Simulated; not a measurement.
Entries from a set of simulations; values are calculated unless marked as measured.

```
! title: GaAs (F-43m): from the cell to its phonons
! method: DFT PBE, scalar-relativistic, plane waves, PAW
! program: unnamed code
! settings of one run: cutoff 420 eV, 12×12×12 k-mesh, 4×4×4 q-mesh, Gaussian occupations, smearing width 0.02 eV
! cost: 3 runs, 9.8 min in all on 4 threads of Arm Neoverse V1, shared host (the runs of this entry)
! notes: The program’s warnings: phonon interpolation lacks quadrupole term. The program warns that the interpolation holds no quadrupole term, so branches close to Γ can be off in this crystal. These are harmonic frequencies at zero temperature: anharmonic shifts, linewidths and thermal expansion are left out.
! space group (within 0.01 Å): F-43m
! volume per atom: 23.7 Å³
! gap on the k-mesh: 0.161 eV
! highest optical mode at the zone centre (no LO-TO term): 252 cm⁻¹
! lowest optical zone-centre mode: 252 cm⁻¹
! lowest mode on the q mesh (acoustic modes at Γ apart): 49.5 cm⁻¹
! highest frequency on the path or at a solved wavevector: 269 cm⁻¹
! zero-point energy per atom: 31.7 meV
! heat capacity at 300 K: 23.4 J/(mol atoms K)
! vibrational entropy at 300 K: 34.0 J/(mol atoms K)
! Debye temperature (second moment): 345 K
! imaginary modes on the 4×4×4 q mesh: none
CELL_PARAMETERS angstrom
0.00000 2.87269 2.87269
2.87269 0.00000 2.87269
2.87269 2.87269 0.00000
ATOMIC_POSITIONS crystal
Ga 0.00000 0.00000 0.00000
As 0.25000 0.25000 0.25000
```

[Logs are printed without paths, hosts, clocks, repeated set-up lines and the standing remarks that a program may print on its own settings, such as how far it seeks lower states.]

[Hosts, paths, dates, database ids (printed as entryN), source tags and the programs' standing remarks are cut or masked in the printed files.]
